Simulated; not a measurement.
# Charge state +1 of H_i (bond centre, by N) in GaN (P6_3mc)

How does the lattice of GaN (P6_3mc) respond to H_i (bond centre, by N) at charge +1, and which states lie at the filling edge? The model is a cell of 72 host atoms with 1 H put in.

Calculated with an electronic-structure code; plane-wave PAW DFT, PBE; relaxation and single points of a defect supercell at fixed charge in a uniform background.

## (1) Set-up

The cell holds 73 atoms: 36 Ga, 36 N and 1 H. Cell: a = 9.656 Å, b = 9.656 Å, c = 10.487 Å, α = 90.0°, β = 90.0°, γ = 120.0°. It derives from GaN (space group P6_3mc). Nearest the centre at fractional (0.500, 0.333, 0.469): H73 at 0.00 Å, Ga26 at 0.98 Å, N35 at 0.98 Å, N32 at 2.48 Å, Ga33 at 2.48 Å, N27 at 2.48 Å, N3 at 2.48 Å, Ga58 at 2.48 Å. The cell carries charge +1.

Coordinates:

```xyz
73
Lattice="9.6559 0.0000 0.0000 -4.8279 8.3622 0.0000 0.0000 0.0000 10.4871" Properties=species:S:1:pos:R:3 pbc="T T T"
Ga    1.6093    0.9291    2.6172
Ga    0.0000    1.8583    5.2390
N     1.6093    0.9291    4.5926
N     0.0000    1.8583    1.9709
Ga    1.6093    0.9291    7.8608
Ga    0.0000    1.8583   10.4825
N     1.6093    0.9291    9.8362
N     0.0000    1.8583    7.2144
Ga    0.0000    3.7165    2.6172
Ga   -1.6093    4.6457    5.2390
N     0.0000    3.7165    4.5926
N    -1.6093    4.6457    1.9709
Ga    0.0000    3.7165    7.8608
Ga   -1.6093    4.6457   10.4825
N     0.0000    3.7165    9.8362
N    -1.6093    4.6457    7.2144
Ga   -1.6093    6.5040    2.6172
Ga   -3.2186    7.4331    5.2390
N    -1.6093    6.5040    4.5926
N    -3.2186    7.4331    1.9709
Ga   -1.6093    6.5040    7.8608
Ga   -3.2186    7.4331   10.4825
N    -1.6093    6.5040    9.8362
N    -3.2186    7.4331    7.2144
Ga    4.8279    0.9291    2.6172
Ga    3.2186    1.8583    5.2390
N     4.8279    0.9291    4.5926
N     3.2186    1.8583    1.9709
Ga    4.8279    0.9291    7.8608
Ga    3.2186    1.8583   10.4825
N     4.8279    0.9291    9.8362
N     3.2186    1.8583    7.2144
Ga    3.2186    3.7165    2.6172
Ga    1.6093    4.6457    5.2390
N     3.2186    3.7165    4.5926
N     1.6093    4.6457    1.9709
Ga    3.2186    3.7165    7.8608
Ga    1.6093    4.6457   10.4825
N     3.2186    3.7165    9.8362
N     1.6093    4.6457    7.2144
Ga    1.6093    6.5040    2.6172
Ga    0.0000    7.4331    5.2390
N     1.6093    6.5040    4.5926
N     0.0000    7.4331    1.9709
Ga    1.6093    6.5040    7.8608
Ga    0.0000    7.4331   10.4825
N     1.6093    6.5040    9.8362
N     0.0000    7.4331    7.2144
Ga    8.0466    0.9291    2.6172
Ga    6.4372    1.8583    5.2390
N     8.0466    0.9291    4.5926
N     6.4372    1.8583    1.9709
Ga    8.0466    0.9291    7.8608
Ga    6.4372    1.8583   10.4825
N     8.0466    0.9291    9.8362
N     6.4372    1.8583    7.2144
Ga    6.4372    3.7165    2.6172
Ga    4.8279    4.6457    5.2390
N     6.4372    3.7165    4.5926
N     4.8279    4.6457    1.9709
Ga    6.4372    3.7165    7.8608
Ga    4.8279    4.6457   10.4825
N     6.4372    3.7165    9.8362
N     4.8279    4.6457    7.2144
Ga    4.8279    6.5040    2.6172
Ga    3.2186    7.4331    5.2390
N     4.8279    6.5040    4.5926
N     3.2186    7.4331    1.9709
Ga    4.8279    6.5040    7.8608
Ga    3.2186    7.4331   10.4825
N     4.8279    6.5040    9.8362
N     3.2186    7.4331    7.2144
H     3.2186    2.7874    4.9158
```

Screening for the image-charge correction: ε∞ = (5.83, 5.83, 6.02), ε0 = (10.10, 10.10, 11.19), computed on the host (DFPT, PBEsol, on the r2SCAN cell), and a cell off the functional's own equilibrium shifts the ionic part.

The cell's shortest repeat is 9.7 Å.

## (2) Relaxing the atoms, PBE

Random displacements of about 0.05 Å break the site symmetry at the start, so that the relaxation can reach a distorted minimum if there is one. Forces are taken at the zone centre alone. The cell holds 1 electron fewer than the neutral one, with a uniform background that keeps it neutral on the whole.

The input, qp1.relax_smeared/input.yaml:

```yaml
crystal:
  lattice:
    - [3.21862135, 0.0, 0.0]
    - [-1.60931067, 2.78740785, 0.0]
    - [0.0, 0.0, 5.243534]
  atoms:
    - { symbol: Ga, position: [0.66666667, 0.33333333, 0.49913687] }
    - { symbol: Ga, position: [0.33333333, 0.66666667, 0.99913687] }
    - { symbol: "N", position: [0.66666667, 0.33333333, 0.87586313] }
    - { symbol: "N", position: [0.33333333, 0.66666667, 0.37586313] }
  supercell: [3, 3, 2]
  defects: [{ interstitial: { symbol: H, position: [0.5, 0.333333, 0.46875] } }]
total_charge: 1
basis:
  ecutwfc: 420
  xc_grid: 2
hamiltonian:
  xc: pbe
  pseudopotentials: { kind: paw, paw: { folder: soft_1 } }
kpoints:
  mp_grid: { grid: [1, 1, 1] }
scf:
  occupations: { method: fermi_dirac, width: 0.01 }
  max_iter: 100
output:
  forces: true
  charged_corrections: { epsilon: [5.83, 5.83, 6.02], static_epsilon: [10.1, 10.1, 11.19] }
relax:
  f_tol: 0.01
  max_steps: 80
  random_displacement: { amplitude: 0.05, seed: 2652 }
checkpoint:
  write: "../qp1.relax_smeared.run"
  compress: false
  write_wavefunctions: true
  write_every: 100000
```

On the command line:

```
> dft run input.yaml --threads 4 --pin off --max-ram 7536MiB --backend cpu --events-out ev --progress --plain --runs-dir out
```

Numbers of over 12 decimals in the logs are rounded to 6 here.

What it wrote:

```text
[... repeated set-up lines and file paths are left out, and long positions are rounded to six places ...]
Engine: dft, aarch64-unknown-linux-gnu
Pseudopotentials: kind: paw
Pseudopotential: Ga, paw, valence charge 13, recommended cutoff 420 eV (normal), soft_1/Ga.paw
Pseudopotential: N, paw, valence charge 5, recommended cutoff 420 eV (normal), soft_1/N.paw
Pseudopotential: H, paw, valence charge 1, recommended cutoff 420 eV (normal), soft_1/H.paw
Functional definition: PBE
  parameter kappa = 0.804
  parameter beta = 0.066725
  exchange = pbe_x(kappa = kappa, mu = beta*pi^2/3)
  correlation = pbe_c(beta = beta)
Crystal: 73 atoms, lattice volume = 846.773 Å³
Basis set: ecut = 420 eV, 16529 PW (Γ), exchange–correlation on 144×144×144 points (8 copies of the dense FFT grid, shifted against one another)
Bands: 397, of which v1, the nominal top of the filled ones, is band 324 counted from 1 (323 counted from 0)
Symmetry: 1 space group operations
k-points: 1
Non-local potential: Ga, projectors of the file, l = 0: 2, l = 1: 2, l = 2: 3, l = 3: 1
Non-local potential: N, projectors of the file, l = 0: 2, l = 1: 2, l = 2: 1
Non-local potential: H, projectors of the file, l = 0: 2, l = 1: 1
PAW form: soft (Blöchl's): semilocal exchange-correlation on the pseudo side does not see the compensation charge
PAW one-centre angular grid: Ga, 590 points (default); XC on 64 Gauss nodes
PAW one-centre angular grid: N, 110 points (default); XC on 64 Gauss nodes
PAW one-centre angular grid: H, 110 points (default); XC on 64 Gauss nodes
Initial density: superposition of atomic densities (chi_scale 0.1, normalization cell, long waves kept (reshape's long-wave potential 0.05 eV rms))
Initial wavefunctions: pseudopotential atomic-orbital guess
Functional: x = pbe(κ = 0.804, μ = 0.219515), c = pbe(β = 0.066725)
SCF iter   1: F=—  HF=-150085.044307 eV  |F-HF|=—  |Δ(HF+E_count)|=         —  Δρ=1.17e-1  dr2=9.94e1  ethr=3.10e-3  ⟨swp⟩=6.0  Hψ=1555  notcnv=0
preconditioner: auto → Resta (q_TF=auto, 2.609 Å⁻¹)  ε∞=4.8  [insulator: Δε(μ)=2.435 eV  Ē_g=16.763 eV  σ=0.010 eV  W_gap=1.00  n_scr=242 (ndim 8)  ℏωp=32.5 eV  f_vac=0.000  D(μ)=0.00/eV (n_scr^D=0)  ε∞_Penn≈4.8]
SCF iter   2: F=—  HF=-150059.575084 eV  |F-HF|=—  |Δ(HF+E_count)|=    2.55e1  Δρ=4.93e-2  dr2=1.14e1  ethr=3.10e-3  ⟨swp⟩=2.0  Hψ=781  notcnv=0  defer=68
SCF iter   3: F=—  HF=-150057.311653 eV  |F-HF|=—  |Δ(HF+E_count)|=    2.26e0  Δρ=1.96e-2  dr2=2.14e0  ethr=1.75e-3  ⟨swp⟩=2.0  Hψ=462  notcnv=0  defer=68
SCF iter   4: F=—  HF=-150057.069940 eV  |F-HF|=—  |Δ(HF+E_count)|=   2.42e-1  Δρ=3.01e-3  dr2=9.92e-2  ethr=3.30e-4  ⟨swp⟩=2.0  Hψ=658  notcnv=0  defer=68
SCF iter   5: F=—  HF=-150057.140131 eV  |F-HF|=—  |Δ(HF+E_count)|=   7.02e-2  Δρ=3.20e-3  dr2=4.16e-2  ethr=1.53e-5  ⟨swp⟩=3.0  Hψ=986  notcnv=0  defer=68
SCF iter   6: F=—  HF=-150057.120646 eV  |F-HF|=—  |Δ(HF+E_count)|=   1.95e-2  Δρ=3.89e-4  dr2=8.79e-4  ethr=6.42e-6  ⟨swp⟩=3.0  Hψ=982  notcnv=0  defer=68
SCF iter   7: F=—  HF=-150057.123235 eV  |F-HF|=—  |Δ(HF+E_count)|=   2.59e-3  Δρ=1.26e-4  dr2=1.01e-4  ethr=1.36e-7  ⟨swp⟩=2.0  Hψ=726  notcnv=0  defer=68
SCF iter   8: F=—  HF=-150057.123430 eV  |F-HF|=—  |Δ(HF+E_count)|=   1.95e-4  Δρ=6.94e-5  dr2=2.32e-5  ethr=1.56e-8  ⟨swp⟩=3.0  Hψ=658  notcnv=0  defer=68
SCF iter   9: F=—  HF=-150057.123413 eV  |F-HF|=—  |Δ(HF+E_count)|=   1.68e-5  Δρ=2.17e-5  dr2=2.96e-6  ethr=3.59e-9  ⟨swp⟩=3.0  Hψ=870  notcnv=0  defer=68
SCF iter  10: F=-150057.123416 eV  HF=-150057.123416 eV  |F-HF|=3.56e-7  |Δ(HF+E_count)|=   2.58e-6  Δρ=5.72e-6  dr2=2.56e-7  ethr=3.86e-10  ⟨swp⟩=5.0  Hψ=1306  notcnv=0
SCF 1 converged in 10 iterations: F = -150057.123416 eV  dr2 = 2.56e-7
  greatest PAW one-centre occupation: 0.996 electrons in one spin orbital (limit 2), on the Ga atom at site 25 (counted from 0), in its partial waves of l = 2
relax step   1: F+E_penalty+E_count = -150057.12341628 eV  Δ(F+E_penalty+E_count) = +0.000e0 eV  max|allowed force component| = 2.627e1 eV/Å  Δτ_max = 0.0000 Å  (10 SCF iters, dr2 threshold 2.50e-6 eV, accepted)
[... the SCF cycles and remarks between the steps are left out from here to the last step ...]
relax step   2: F+E_penalty+E_count = -150062.19413714 eV  Δ(F+E_penalty+E_count) = -5.071e0 eV  max|allowed force component| = 1.147e1 eV/Å  Δτ_max = 0.1314 Å  (7 SCF iters, dr2 threshold 1.00e-4 eV, accepted)
relax step   3: F+E_penalty+E_count = -150064.31256752 eV  Δ(F+E_penalty+E_count) = -2.118e0 eV  max|allowed force component| = 4.190e0 eV/Å  Δτ_max = 0.1668 Å  (6 SCF iters, dr2 threshold 1.00e-4 eV, accepted)
relax step   4: F+E_penalty+E_count = -150065.00264278 eV  Δ(F+E_penalty+E_count) = -6.901e-1 eV  max|allowed force component| = 1.051e0 eV/Å  Δτ_max = 0.1539 Å  (6 SCF iters, dr2 threshold 1.00e-4 eV, accepted)
relax step   5: F+E_penalty+E_count = -150065.07229185 eV  Δ(F+E_penalty+E_count) = -6.965e-2 eV  max|allowed force component| = 3.365e-1 eV/Å  Δτ_max = 0.1836 Å  (5 SCF iters, dr2 threshold 6.95e-5 eV, accepted)
relax step   6: F+E_penalty+E_count = -150065.09139735 eV  Δ(F+E_penalty+E_count) = -1.911e-2 eV  max|allowed force component| = 1.735e-1 eV/Å  Δτ_max = 0.0798 Å  (6 SCF iters, dr2 threshold 7.13e-6 eV, accepted)
relax step   7: F+E_penalty+E_count = -150065.09712204 eV  Δ(F+E_penalty+E_count) = -5.725e-3 eV  max|allowed force component| = 1.219e-1 eV/Å  Δτ_max = 0.1000 Å  (6 SCF iters, dr2 threshold 3.08e-6 eV, accepted)
relax step   8: F+E_penalty+E_count = -150065.09755997 eV  Δ(F+E_penalty+E_count) = -4.379e-4 eV  max|allowed force component| = 2.808e-2 eV/Å  Δτ_max = 0.0114 Å  (4 SCF iters, dr2 threshold 3.95e-6 eV, accepted)
relax step   9: F+E_penalty+E_count = -150065.09762588 eV  Δ(F+E_penalty+E_count) = -6.590e-5 eV  max|allowed force component| = 1.633e-2 eV/Å  Δτ_max = 0.0046 Å  (5 SCF iters, accepted)
relax step  10: F+E_penalty+E_count = -150065.09767374 eV  Δ(F+E_penalty+E_count) = -4.787e-5 eV  max|allowed force component| = 1.320e-2 eV/Å  Δτ_max = 0.0084 Å  (5 SCF iters, accepted)
relax step  11: F+E_penalty+E_count = -150065.09768466 eV  Δ(F+E_penalty+E_count) = -1.092e-5 eV  max|allowed force component| = 1.153e-1 eV/Å  Δτ_max = 0.0893 Å  (8 SCF iters, accepted)
relax step  12: F+E_penalty+E_count = -150065.09785243 eV  Δ(F+E_penalty+E_count) = -1.678e-4 eV  max|allowed force component| = 2.919e-2 eV/Å  Δτ_max = 0.0369 Å  (4 SCF iters, dr2 threshold 8.69e-6 eV, accepted)
SCF iter   1: F=—  HF=-150065.097688 eV  |F-HF|=—  |Δ(HF+E_count)|=         —  Δρ=3.92e-4  dr2=4.14e-4  ethr=6.12e-7  ⟨swp⟩=5.0  Hψ=1302  notcnv=0  defer=67
SCF iter   2: F=—  HF=-150065.097671 eV  |F-HF|=—  |Δ(HF+E_count)|=   1.63e-5  Δρ=2.07e-4  dr2=1.11e-4  ethr=6.40e-8  ⟨swp⟩=2.0  Hψ=675  notcnv=0  defer=67
SCF iter   3: F=—  HF=-150065.097674 eV  |F-HF|=—  |Δ(HF+E_count)|=   3.11e-6  Δρ=4.27e-5  dr2=1.49e-5  ethr=1.71e-8  ⟨swp⟩=2.0  Hψ=654  notcnv=0  defer=67
SCF iter   4: F=—  HF=-150065.097880 eV  |F-HF|=—  |Δ(HF+E_count)|=   2.06e-4  Δρ=1.05e-5  dr2=6.12e-7  ethr=2.30e-9  ⟨swp⟩=2.0  Hψ=654  notcnv=0  defer=67
SCF iter   5: F=-150065.097880 eV  HF=-150065.097880 eV  |F-HF|=6.89e-8  |Δ(HF+E_count)|=   9.53e-8  Δρ=3.19e-6  dr2=8.60e-8  ethr=1.54e-11  ⟨swp⟩=4.0  Hψ=1372  notcnv=0
SCF 13 converged in 5 iterations: F = -150065.097880 eV  dr2 = 8.60e-8
relax step  13: F+E_penalty+E_count = -150065.09788043 eV  Δ(F+E_penalty+E_count) = -2.800e-5 eV  max|allowed force component| = 5.986e-3 eV/Å  Δτ_max = 0.0153 Å  (5 SCF iters, accepted)
NSCF: frozen V_eff on 1 k-points
the band table was solved once a step of the walk had ended and its energy, with any forces and stress, was formed, with the checks that follow a solve (1338 applications of the Hamiltonian). They found nothing against the state; [...]
SCF converged after 5 iterations
Free energy (F): -150065.097880 eV
Harris-Foulkes:  -150065.097880 eV  (|F-HF|=6.89e-8)
Internal energy: -150065.097880 eV  (E = F + TS)
E sigma→0 (E₀):  -150065.097880 eV
Fermi energy:    10.170111 eV
--- Per-component energies (eV) ---
  E_band       = -418.032126
  E_kinetic    = 8659.112030
  E_local      = -52000.577412  (includes V_loc(G=0)·N_el)
  E_nonlocal   = -1967.079337
  E_hartree    = 32655.825319
  E_xc         = -4389.837410
  E_vxc        = -4696.133179  (∫ρ·V_xc dr)
  E_paw        = -76499.501713  (= ΣΔE_a)
  E_vpaw       = -15725.025946  (= ΣTr[D̂ρ^β])
  E_aug_tail   = 0.027531  (compensation charges beyond the density's cutoff)
  E_ewald      = -56523.066889
  E_smearing   = -0.000000  (= −TS)
  E_closure    = -0.000000  (closes the sum)
  E_deformation_potential = 17.533177  (in the stress; not in F)
  Σ components = -150065.097880   (vs F -150065.097880, Δ=0.00e0)
--- Forces (eV/Å), atoms counted from 1 ---
  atom   1  Ga     0.00104355    -0.00065074    -0.00082288
  atom   2  Ga    -0.00164205    -0.00061692     0.00002284
  atom   3  N     -0.00116756     0.00178799    -0.00066175
  [... 22 atoms left out ...]
  atom  26  Ga     0.00024260    -0.00320838    -0.00044901
  atom  27  N      0.00023571     0.00265930     0.00013994
  atom  28  N      0.00007725    -0.00093733    -0.00041713
  [... 3 atoms left out ...]
  atom  32  N     -0.00038378    -0.00097452    -0.00094175
  atom  33  Ga     0.00142005     0.00051838     0.00138013
  atom  34  Ga     0.00145124     0.00032714    -0.00004491
  atom  35  N      0.00036378    -0.00280811    -0.00598559
  [... 22 atoms left out ...]
  atom  58  Ga     0.00270319     0.00554454     0.00015727
  [... 14 atoms left out ...]
  atom  73  H     -0.00146458     0.00176296     0.00113891
  max |Σ_I F_I| component: 9.15e-5 eV/Å
--- Charged-cell corrections in eV (Makov–Payne, q = +1.000 e, ε = [10.100, 10.100, 11.190]) ---
  F (periodic)     = -150065.097880  (uncorrected; the corrections below are reported, never added to it)
  E_corr1          = +0.207538  (monopole, q²α_M/2ε̄L, of the cell on which ε is isotropic)
  F Makov-Payne    = -150064.890343  (F + E_corr1; no measured alignment; for a localised charge, not one spread in a band: unchecked)
  no potential alignment in this run, which stands beside a crystal: run the host's input off dft write-host-input, and read the two finished runs by dft place-levels (neither reads a slab, a wire or a sheet, whose cell leaves a vacuum)
--- Band table (eV) ---
  k-point 0: bands = ["-6.9531", "-6.4293", "-6.1245", "-6.0535", [... 389 left out ...] "17.6944", "18.0851", "18.0936", "18.1359"]
--- Relaxed structure (13 steps of the walk, 13 accepted, 0 SCFs on fresh bases) ---
  F+E_penalty+E_count = -150065.09788043 eV   max|allowed force component| = 5.986e-3 eV/Å
  atoms:
    - { symbol: Ga, position: [0.225174, 0.113651, 0.249188] }
    - { symbol: Ga, position: [0.112062, 0.223172, 0.501994] }
    - { symbol: N, position: [0.222225, 0.108949, 0.439674] }
    [... 22 atoms left out ...]
    - { symbol: Ga, position: [0.418565, 0.165163, 0.522412] }
    - { symbol: N, position: [0.555975, 0.108052, 0.439130] }
    - { symbol: N, position: [0.447982, 0.228425, 0.189548] }
    [... 3 atoms left out ...]
    - { symbol: N, position: [0.442438, 0.217115, 0.696478] }
    - { symbol: Ga, position: [0.561950, 0.456391, 0.234343] }
    - { symbol: Ga, position: [0.442458, 0.562916, 0.500550] }
    - { symbol: N, position: [0.566699, 0.472979, 0.424274] }
    [... 22 atoms left out ...]
    - { symbol: Ga, position: [0.781724, 0.556817, 0.500137] }
    [... 14 atoms left out ...]
    - { symbol: H, position: [0.488242, 0.353600, 0.426336] }
```

Wall time 1.9 min (4 threads of Arm Neoverse V1, shared host); peak memory 1.4 GiB.

Step by step:

```
step  energy less that of the first step (eV)  largest force component (eV/Å)
   1                                   0.0000                         26.2725
   2                                  -5.0707                         11.4687
   3                                  -7.1892                          4.1896
   4                                  -7.8792                          1.0510
   5                                  -7.9489                          0.3365
   6                                  -7.9680                          0.1735
   7                                  -7.9737                          0.1219
   8                                  -7.9741                          0.0281
   9                                  -7.9742                          0.0163
  10                                  -7.9743                          0.0132
  11                                  -7.9743                          0.1153
  12                                  -7.9744                          0.0292
  13                                  -7.9745                          0.0060
```

The atoms that moved most (Å, from the sites as typed, ahead of the random displacement, the mean shift of all atoms taken out):

```csv
atom,dx,dy,dz,length
Ga26,0.026,-0.482,0.239,0.539
H73,-0.211,0.165,-0.445,0.519
N35,-0.030,0.234,-0.144,0.276
Ga33,0.005,0.095,-0.160,0.186
N32,0.006,-0.047,0.089,0.101
Ga29,0.048,-0.027,0.070,0.089
Ga5,-0.038,-0.029,0.066,0.081
Ga34,-0.054,0.057,0.010,0.079
```

The largest force component ends at 0.0060 eV/Å, within the tolerance of 0.01 eV/Å. The energy fell by 7.97 eV, counted from the randomly displaced start.

Neighbours of H73 at the end:

```csv
atom,distance (Å)
N35,1.015
Ga26,1.885
Ga33,2.200
Ga34,2.404
N3,2.476
Ga58,2.630
N28,2.703
N27,2.760
```

(Continued in part 2 of 2.)

[Logs are printed without paths, hosts, clocks, repeated set-up lines and the standing remarks that a program may print on its own settings, such as how far it seeks lower states.]

[Hosts, paths, dates, database ids (printed as entryN), source tags and the programs' standing remarks are cut or masked in the printed files.]

[A defect's name tells the site on which it was built; relaxed atoms can leave that site.]

[For some hosts the program warned that the k-mesh of the response run may be too coarse for force constants and the static dielectric constant; such warnings are not shown here.]
